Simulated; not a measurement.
**SnSe2 (P-3m1): the G0W0 gap against the k mesh**

How dense a mesh does GW need for SnSe2 (P-3m1), and how does the time grow?

Method: G0W0 on PBE, plane waves, PAW; PAW set soft_1.

This is a report of a sequence of runs, with most program output left out.

### 1. Starting point

The structure is trigonal, space group P-3m1 (No. 164). Conventional cell: a = 3.811 Å, b = 3.811 Å, c = 6.136 Å, α = 90.00°, β = 90.00°, γ = 120.00°. Nearest to Sn lie 6 Se at 2.72 Å. Nearest to Se lie 3 Sn at 2.72 Å. Farther neighbours and most contacts between anions are not listed.

Geometry: measured cell, ions relaxed with PBE. The runs that relaxed it are not among those shown.

### 2. The 6×6×2 mesh

Now the one-shot GW correction: screening in the RPA, then the self-energy of the levels asked for. This step takes PAW set soft_1 files.

input.yaml reads:

```yaml
crystal:
  lattice:
    - [3.811, 0.0, 0.0]
    - [-1.9055, 3.3004228138, 0.0]
    - [0.0, 0.0, 6.136]
  atoms:
    - { symbol: Sn, position: [0.0, 0.0, 0.0] }
    - { symbol: Se, position: [0.3333333333, 0.6666666667, 0.2614399677] }
    - { symbol: Se, position: [0.6666666667, 0.3333333333, 0.7385600323] }
kpoints:
  mp_grid: { grid: [6, 6, 2] }
hamiltonian:
  xc: pbe
  pseudopotentials: { kind: paw, paw: { folder: soft_1 } }
scf:
  occupations: { method: fixed }
gw:
  n_empty_bands: 175
  ecut_chi: 100
  qp_bands: [v2, c2]
  qp_kpoints: band_edges
  screening: { model: contour_deformation }
```

Launch:

```
dft run input.yaml --threads 2 --pin off --max-ram 92160MiB --backend cuda --events-out ev --progress --plain --runs-dir out --devices 1 --max-vram 13GiB
```

Run time: 11 s. Hardware: 1 × NVIDIA H100 80GB HBM3 (shared by 6 runs) with 2 threads of AMD EPYC 7R13 (Zen 3), shared host; peak memory 1.2 GiB; 12 s of CPU time.

Numbers from this step:

| Item | Value |
| --- | --- |
| bands summed | 198 |
| RPA ε∞ on this mesh (eigenvalues) | 10.92, 13.81, 13.81 |
| plane waves in the screening matrix | 161 |
| q-points in the mesh | 72 |
| G0W0 gap on the mesh | 1.163 eV |
| k of the valence top | 0, 0.1667, 0 |
| k of the conduction bottom | 0, -0.5, -0.5 |
| starting gap on the mesh | 0.7046 eV |
| Z at the valence top | 0.7274 |
| Z at the conduction bottom | 0.7499 |
| least direct G0W0 gap on the computed points | 1.680 eV |

The gap on the mesh goes from 0.70 eV to 1.16 eV, a correction of +0.46 eV. Between the two edge states, bare exchange in place of the xc potential would open the gap by 4.93 eV, and correlation takes back 4.47 eV.

### 3. The 6×6×4 mesh

Only the mesh changes. It samples the long-range screening, which converges on its own terms.

input.yaml: that of step 2 with these lines changed.

```diff
@@ -10,3 +10,3 @@
 kpoints:
-  mp_grid: { grid: [6, 6, 2] }
+  mp_grid: { grid: [6, 6, 4] }
 hamiltonian:
```

It took 35 s on 1 × NVIDIA H100 80GB HBM3 (shared by 6 runs) with 2 threads; peak memory 1.3 GiB.

Numbers from this step:

```
bands summed                                 : 198
RPA ε∞ on this mesh (eigenvalues)            : 11.01, 14.43, 14.43
plane waves in the screening matrix          : 161
q-points in the mesh                         : 144
G0W0 gap on the mesh                         : 1.159 eV
k of the valence top                         : 0, 0.1667, -0.25
k of the conduction bottom                   : 0, -0.5, -0.5
starting gap on the mesh                     : 0.7024 eV
Z at the valence top                         : 0.7297
Z at the conduction bottom                   : 0.7531
least direct G0W0 gap on the computed points : 1.683 eV
```

Against the run with 6×6×2 mesh, 175 empty bands, screening to 100 eV, PAW set soft_1 files, the gap moves by −0.005 eV. A band edge is found at another k point on this mesh.

### 4. The 12×12×4 mesh

input.yaml: that of step 3 with these lines changed.

```diff
@@ -10,3 +10,3 @@
 kpoints:
-  mp_grid: { grid: [6, 6, 4] }
+  mp_grid: { grid: [12, 12, 4] }
 hamiltonian:
```

Run time: 4.4 min. Hardware: 1 × NVIDIA H100 80GB HBM3 (shared by 6 runs) with 2 threads; peak memory 1.9 GiB; 7.8 min of CPU time.

This step gave:

```
bands summed                                 : 198
RPA ε∞ on this mesh (eigenvalues)            : 10.32, 12.21, 12.21
plane waves in the screening matrix          : 161
G0W0 gap on the mesh                         : 1.114 eV
k of the valence top                         : 0.08333, 0.08333, 0
k of the conduction bottom                   : 0, -0.5, -0.5
starting gap on the mesh                     : 0.6182 eV
least direct G0W0 gap on the computed points : 1.655 eV
```

Against the run with 6×6×4 mesh, 175 empty bands, screening to 100 eV, PAW set soft_1 files, the gap moves by −0.04 eV, while the start moved by −0.08 eV. A band edge is found at another k point on this mesh.

### 5. The 12×12×6 mesh

input.yaml: that of step 4 with these lines changed.

```diff
@@ -10,3 +10,3 @@
 kpoints:
-  mp_grid: { grid: [12, 12, 4] }
+  mp_grid: { grid: [12, 12, 6] }
 hamiltonian:
```

Run time: 12 min. Hardware: 1 × NVIDIA H100 80GB HBM3 (shared by 6 runs) with 2 threads; peak memory 2.5 GiB.

This step gave:

| Item | Value |
| --- | --- |
| bands summed | 198 |
| RPA ε∞ on this mesh (eigenvalues) | 10.77, 12.04, 12.04 |
| plane waves in the screening matrix | 161 |
| G0W0 gap on the mesh | 0.9966 eV |
| k of the valence top | 0.08333, 0.08333, 0 |
| k of the conduction bottom | 0, 0.4167, 0.3333 |
| starting gap on the mesh | 0.4921 eV |
| least direct G0W0 gap on the computed points | 1.660 eV |

Against the run with 12×12×4 mesh, 175 empty bands, screening to 100 eV, PAW set soft_1 files, the gap moves by −0.12 eV, while the start moved by −0.13 eV. A band edge is found at another k point on this mesh.

### 6. The meshes together

Times are wall times on 1 × NVIDIA H100 80GB HBM3 (shared by 6 runs) with 2 threads of AMD EPYC 7R13 (Zen 3), shared host, good to a factor of about two.

| mesh | points | irreducible | start (eV) | G0W0 (eV) | shift (eV) | RPA ε∞ (mean) | time |
| --- | --- | --- | --- | --- | --- | --- | --- |
| 6×6×2 | 72 | 14 | 0.705 | 1.163 | +0.459 | 12.85 | 11 s |
| 6×6×4 | 144 | 24 | 0.702 | 1.159 | +0.456 | 13.29 | 35 s |
| 12×12×4 | 576 | 69 | 0.618 | 1.114 | +0.496 | 11.58 | 4.4 min |
| 12×12×6 | 864 | 100 | 0.492 | 0.997 | +0.504 | 11.62 | 12 min |

### 7. Outcome

```json
{
 "6×6×2": "1.163 eV (shift +0.459)",
 "6×6×4": "1.159 eV (shift +0.456)",
 "12×12×4": "1.114 eV (shift +0.496)",
 "12×12×6": "0.997 eV (shift +0.504)",
 "settings": "PBE start, 175 empty bands, 100 eV"
}
```

The shift is +0.46 eV on 6×6×2 and +0.50 eV on 12×12×6. On 12×12×6 the edges lie at (0.083, 0.083, 0.000) and (0.000, 0.417, 0.333), on 12×12×4 at (0.083, 0.083, 0.000) and (0.000, 0.500, 0.500), so these two shifts belong to different pairs of states. The RPA ε∞ (mean) ranges from 11.58 to 13.29 and ends at 11.62; the coarsest mesh overstates it. The starting gap changes too, by 0.21 eV, since the meshes hold different points and converge the density differently. From 72 to 864 points the time grows 66-fold. Bands and cutoff are modest here, so the values stand off the basis limit. The many-body steps are scalar-relativistic: spin-orbit coupling is not in them.

[Paths, hosts, dates, memory and timing lines, banners, echoed tables and standing remarks are left out of the program output.]

[Logs are printed without paths, hosts, clocks, repeated set-up lines and the standing remarks that a program may print on its own settings, such as how far it seeks lower states.]

[Runs of the session that timed out or met a known fault of the program may be left out.]

[Cells called generated may have been cut or substituted from an entry of the Crystallography Open Database or the Materials Project.]

[Hosts, paths, dates, database ids (printed as entryN), source tags and the programs' standing remarks are cut or masked in the printed files.]
